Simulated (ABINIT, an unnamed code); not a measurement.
# How the form of the self-energy moves the gap of GeS2 (P4_2/nmc), part 2 of 2

How much does the gap of GeS2 (P4_2/nmc) depend on the approximation to the self-energy?

ABINIT 10.8.3; LDA and many-body steps on it, plane waves. Known limits of the many-body steps: not at the basis limit; no spin-orbit coupling; coarse k mesh.

So far. Step 3 (Screening, 4×4×1 mesh, 136 bands, screening to 141.5 eV): Local fields lower ε∞ by 14 %. On a Γ-centred mesh this coarse the value itself is usually too large, while a short band sum pulls it down. Step 4 (G0W0, Godby-Needs plasmon pole): The gap on the mesh goes from 0.90 eV to 2.51 eV, a correction of +1.61 eV.

## Step 5: G0W0, Engel-Farid plasmon pole

Level of this step: G0W0 on LDA, plane waves, norm-conserving pseudopotentials (ABINIT).

Contents of run.abi:

```
acell 3*1.0 Angstrom
rprim 
  3.487349550000 0.000000000000 0.000000000000
  0.000000000000 3.487349550000 0.000000000000
  0.000000000000 0.000000000000 11.380426210000
ntypat 2
znucl 32 16
natom 6
typat 1 1 2 2 2 2
xred 
  0.000000000000 0.000000000000 0.500000000000
  0.500000000000 0.500000000000 -0.000000000000
  0.000000000000 0.500000000000 0.876543660000
  0.000000000000 0.500000000000 0.376543660000
  0.500000000000 0.000000000000 0.623456340000
  0.500000000000 0.000000000000 0.123456340000
pp_dirpath "pseudos"
pseudos "Ge.upf, S.upf"
ecut 56
ngkpt 4 4 1
nshiftk 1
shiftk 0 0 0
kptopt 1
chksymbreak 0
istwfk *1
occopt 1
irdwfk 1
optdriver 4
nband 136
gwcalctyp 0
ecutsigx 56
symsigma 1
nkptgw 2
kptgw 
  0.5000000000 0.0000000000 0.0000000000
  0.0000000000 0.0000000000 0.0000000000
bdgw 
  33 36
  33 36
ecuteps 5.2
irdscr 1
ppmodel 4
indata_prefix "in"
outdata_prefix "out"
tmpdata_prefix "tmp"
```

Command:

```
$ OMP_NUM_THREADS=1 mpirun -n 4 abinit run.abi > log
```

Numbers of over 12 decimals in the logs are rounded to 6 here.

The program printed:

```text
.Version 10.8.3 of ABINIT. v10.8.2 released Aug 2026.

 Symmetries : space group P4_2/n m c (#137); Bravais tP (primitive tetrag.)
[... echo of the input left out ...]
== DATASET  1 ==================================================================
-   mpi_nproc: 4, omp_nthreads: 1 (-1 if OMP is not activated)

--- !DatasetInfo
iteration_state: {dtset: 1, }
dimensions: {natom: 6, nkpt: 6, mband: 136, nsppol: 1, nspinor: 1, nspden: 1, mpw: 18784, }
cutoff_energies: {ecut:  56.0, pawecutdg:  -1.0, }
electrons: {nelect:   6.80000000E+01, charge:   0.00000000E+00, occopt:   1.00000000E+00, tsmear:   1.00000000E-02, }

 SIGMA: Calculation of the GW corrections

 Based on a program developped by R.W. Godby, V. Olevano, G. Onida, and L. Reining.
 Incorporated in ABINIT by V. Olevano, G.-M. Rignanese, and M. Torrent.
.Using double precision arithmetic ; gwpc =  8

[... cell and pseudopotentials left out ...]
--------------------------------------------------------------------------------

 ==== K-mesh for the wavefunctions ====
 Number of points in the irreducible wedge :     6
[... list of points left out ...]
 Together with 16 symmetry operations and time-reversal symmetry
 yields    16 points in the full Brillouin Zone.

 ==== Q-mesh for screening function ====
 Number of points in the irreducible wedge :     6
[... list of points left out ...]
 Together with 16 symmetry operations and time-reversal symmetry
 yields    16 points in the full Brillouin Zone.

 vcoul_init : cutoff-mode = AUXILIARY_FUNCTION
 q-points for optical limit:   1
     1)      0.000010    0.000020    0.000030
 setmesh: FFT mesh size selected  =    48x   48x  150
          total number of points  =       345600

 Number of electrons calculated from density =   68.0000; Expected =   68.0000
[...]
number of omega for Sigma on real axis              0
 max omega for Sigma on real axis  [eV]           0.00
 zcut for avoiding poles [eV]                     0.10

 EPSILON^-1 parameters (SCR file):
 dimension of the eps^-1 matrix on file            547
 dimension of the eps^-1 matrix used               547
 number of plane-waves for wavefunctions         18657
 number of bands                                   136
 number of q-points in IBZ                           6
 number of frequencies                               2
 number of real frequencies                          1
 number of imag frequencies                          1

 matrix elements of self-energy operator (all in [eV])

 Perturbative Calculation

--- !SelfEnergy_ee
iteration_state: {dtset: 1, }
kpoint     : [   0.500,    0.000,    0.000, ]
spin       : 1
KS_gap     :    1.478
QP_gap     :    3.145
Delta_QP_KS:    1.667
data: !SigmaeeData |
     Band     E0 <VxcDFT>   SigX SigC(E0)      Z dSigC/dE  Sig(E)    E-E0       E
       33   3.242 -13.249 -16.625   2.435   0.780  -0.283 -13.982  -0.734   2.508
       34   3.242 -13.249 -16.625   2.435   0.780  -0.283 -13.982  -0.734   2.508
       35   4.720 -13.253  -8.675  -3.418   0.805  -0.243 -12.319   0.934   5.654
[...]
--- !SelfEnergy_ee
iteration_state: {dtset: 1, }
kpoint     : [   0.000,    0.000,    0.000, ]
spin       : 1
KS_gap     :    1.151
QP_gap     :    2.743
Delta_QP_KS:    1.592
data: !SigmaeeData |
     Band     E0 <VxcDFT>   SigX SigC(E0)      Z dSigC/dE  Sig(E)    E-E0       E
[...]
35   4.139 -13.112  -8.603  -3.387   0.807  -0.239 -12.206   0.906   5.045
       36   4.923 -11.569  -6.819  -3.664   0.819  -0.221 -10.679   0.890   5.813

== END DATASET(S) ==============================================================
================================================================================

 -outvars: echo values of variables after computation  --------
           etotal      0.0000000000E+00
            nband         136
             nkpt           6
          spgroup         137
 [... the other variables as echoed above ...]

 Calculation completed.
```

This step gave:

| Quantity | Value |
| --- | --- |
| G0W0 gap on the points computed | 2.537 eV |
| starting gap on the mesh | 0.8966 eV |
| k of the valence top | 0.5, 0, 0 |
| k of the conduction bottom | 0, 0, 0 |
| Z at the valence top | 0.78 |
| Z at the conduction bottom | 0.807 |
| least direct G0W0 gap on the computed points | 2.743 eV |

Against G0W0 in ABINIT (4×4×1 mesh, 136 bands, screening to 141.5 eV, Godby-Needs plasmon pole), the gap moves by +0.028 eV.

## Step 6: G0W0, Hybertsen-Louie plasmon pole

Edit run.abi of step 5 so:

```diff
@@ -41,3 +41,3 @@
 irdscr 1
-ppmodel 4
+ppmodel 2
 indata_prefix "in"
```

The program printed:

```text
.Version 10.8.3 of ABINIT. v10.8.2 released Aug 2026.

 Symmetries : space group P4_2/n m c (#137); Bravais tP (primitive tetrag.)
[... echo of the input left out ...]
== DATASET  1 ==================================================================
-   mpi_nproc: 4, omp_nthreads: 1 (-1 if OMP is not activated)

--- !DatasetInfo
iteration_state: {dtset: 1, }
dimensions: {natom: 6, nkpt: 6, mband: 136, nsppol: 1, nspinor: 1, nspden: 1, mpw: 18784, }
cutoff_energies: {ecut:  56.0, pawecutdg:  -1.0, }
[...]
Band     E0 <VxcDFT>   SigX SigC(E0)      Z dSigC/dE  Sig(E)    E-E0       E
[...]
35   4.139 -13.112  -8.603  -3.631   0.853  -0.173 -12.364   0.749   4.887
       36   4.923 -11.569  -6.819  -3.797   0.864  -0.157 -10.746   0.824   5.747

== END DATASET(S) ==============================================================
================================================================================

 -outvars: echo values of variables after computation  --------
           etotal      0.0000000000E+00
            nband         136
             nkpt           6
          spgroup         137
 [... the other variables as echoed above ...]

 Calculation completed.
```

This step gave:

```yaml
g0w0_gap_on_the_points_computed: 2.482 eV
starting_gap_on_the_mesh: 0.8966 eV
k_of_the_valence_top: 0.5, 0, 0
k_of_the_conduction_bottom: 0, 0, 0
least_direct_g0w0_gap_on_the_computed_points: 2.671 eV
```

Against G0W0 in ABINIT (4×4×1 mesh, 136 bands, screening to 141.5 eV, Godby-Needs plasmon pole), the gap moves by −0.027 eV.

## Step 7: One-shot Hartree-Fock

This step: one-shot Hartree-Fock on LDA, plane waves, norm-conserving pseudopotentials.

Edit run.abi of step 6 so:

```diff
@@ -28,4 +28,4 @@
 optdriver 4
-nband 136
-gwcalctyp 0
+nband 38
+gwcalctyp 5
 ecutsigx 56
@@ -39,5 +39,4 @@
   33 36
-ecuteps 5.2
-irdscr 1
-ppmodel 2
+ixc_sigma 40
+fftgw 31
 indata_prefix "in"
```

The program printed:

```text
.Version 10.8.3 of ABINIT. v10.8.2 released Aug 2026.

 Symmetries : space group P4_2/n m c (#137); Bravais tP (primitive tetrag.)
[... echo of the input left out ...]
== DATASET  1 ==================================================================
-   mpi_nproc: 4, omp_nthreads: 1 (-1 if OMP is not activated)

--- !DatasetInfo
iteration_state: {dtset: 1, }
dimensions: {natom: 6, nkpt: 6, mband: 38, nsppol: 1, nspinor: 1, nspden: 1, mpw: 18784, }
cutoff_energies: {ecut:  56.0, pawecutdg:  -1.0, }
[...]
Band     E0 <VxcDFT>   SigX SigC(E0)      Z dSigC/dE  Sig(E)    E-E0       E
[...]
35   4.139 -13.112  -8.603   0.000   1.000   0.000  -8.603   4.509   8.648
       36   4.923 -11.569  -6.819   0.000   1.000   0.000  -6.819   4.750   9.673

== END DATASET(S) ==============================================================
================================================================================

 -outvars: echo values of variables after computation  --------
           etotal      0.0000000000E+00
            nband          38
             nkpt           6
          spgroup         137
 [... the other variables as echoed above ...]

 Calculation completed.
```

Numbers from this step:

* quasiparticle gap on the points computed: 8.782 eV
* starting gap on the mesh: 0.8966 eV
* k of the valence top: 0.5, 0, 0
* k of the conduction bottom: 0, 0, 0
* least direct quasiparticle gap on the computed points: 8.826 eV

Against G0W0 in ABINIT (4×4×1 mesh, 136 bands, screening to 141.5 eV, Godby-Needs plasmon pole), the gap moves by +6.273 eV.

## Step 8: The runs together

```csv
run,mesh,bands,screening cutoff (eV),DFT gap (eV),gap on the mesh (eV),direct (eV),ε∞ used
"G0W0, Godby-Needs plasmon pole",4×4×1,136,141.5,0.897,2.509,2.716,8.51
"G0W0, Engel-Farid plasmon pole",4×4×1,136,141.5,0.897,2.537,2.743,8.51
"G0W0, Hybertsen-Louie plasmon pole",4×4×1,136,141.5,0.897,2.482,2.671,8.51
one-shot Hartree-Fock,4×4×1,-,-,0.897,8.782,8.826,-
```

## Step 9: Summary of results

- G0W0, Godby-Needs plasmon pole: 2.509 eV
- G0W0, Engel-Farid plasmon pole: 2.537 eV
- G0W0, Hybertsen-Louie plasmon pole: 2.482 eV
- one-shot Hartree-Fock: 8.782 eV
- known limits: not at the basis limit; no spin-orbit coupling; coarse k mesh

G0W0, Engel-Farid plasmon pole: +0.028 eV against G0W0, Godby-Needs plasmon pole. G0W0, Hybertsen-Louie plasmon pole: −0.027 eV against G0W0, Godby-Needs plasmon pole. One-shot Hartree-Fock: +6.273 eV against G0W0, Godby-Needs plasmon pole. Bare exchange alone opens the gap to 8.78 eV; against G0W0, correlation takes back 6.27 eV. Bands and cutoff are finite, so the gap is not at the basis limit. The miss can reach some tenths of an eV and take either sign; the mesh is an error of its own. In the G0W0 runs levels were corrected at 2 k points alone, so a gap called «on the mesh» is the least over those, and an edge elsewhere would be missed. The 4×4×1 mesh is coarse for this cell, which bears on the long-range parts of exchange and screening. The many-body steps are scalar-relativistic: spin-orbit coupling is not in them.

[Paths, hosts, dates, memory and timing lines, banners, echoed tables and standing remarks are left out of the program output.]

[Logs are printed without paths, hosts, clocks, repeated set-up lines and the standing remarks that a program may print on its own settings, such as how far it seeks lower states.]

[Runs of the session that timed out or met a known fault of the program may be left out.]

[Hosts, paths, dates, database ids (printed as entryN), source tags and the programs' standing remarks are cut or masked in the printed files.]

[G0W0 gaps are taken among the corrected bands and points alone; a level outside them can change the order at an edge.]

[Where the unnamed code stands beside ABINIT at settings called matched, ABINIT's density can come from a denser mesh and the files from another edition; pairs whose starting gaps differed by over 0.03 eV were left out, so agreement reads better than it is.]
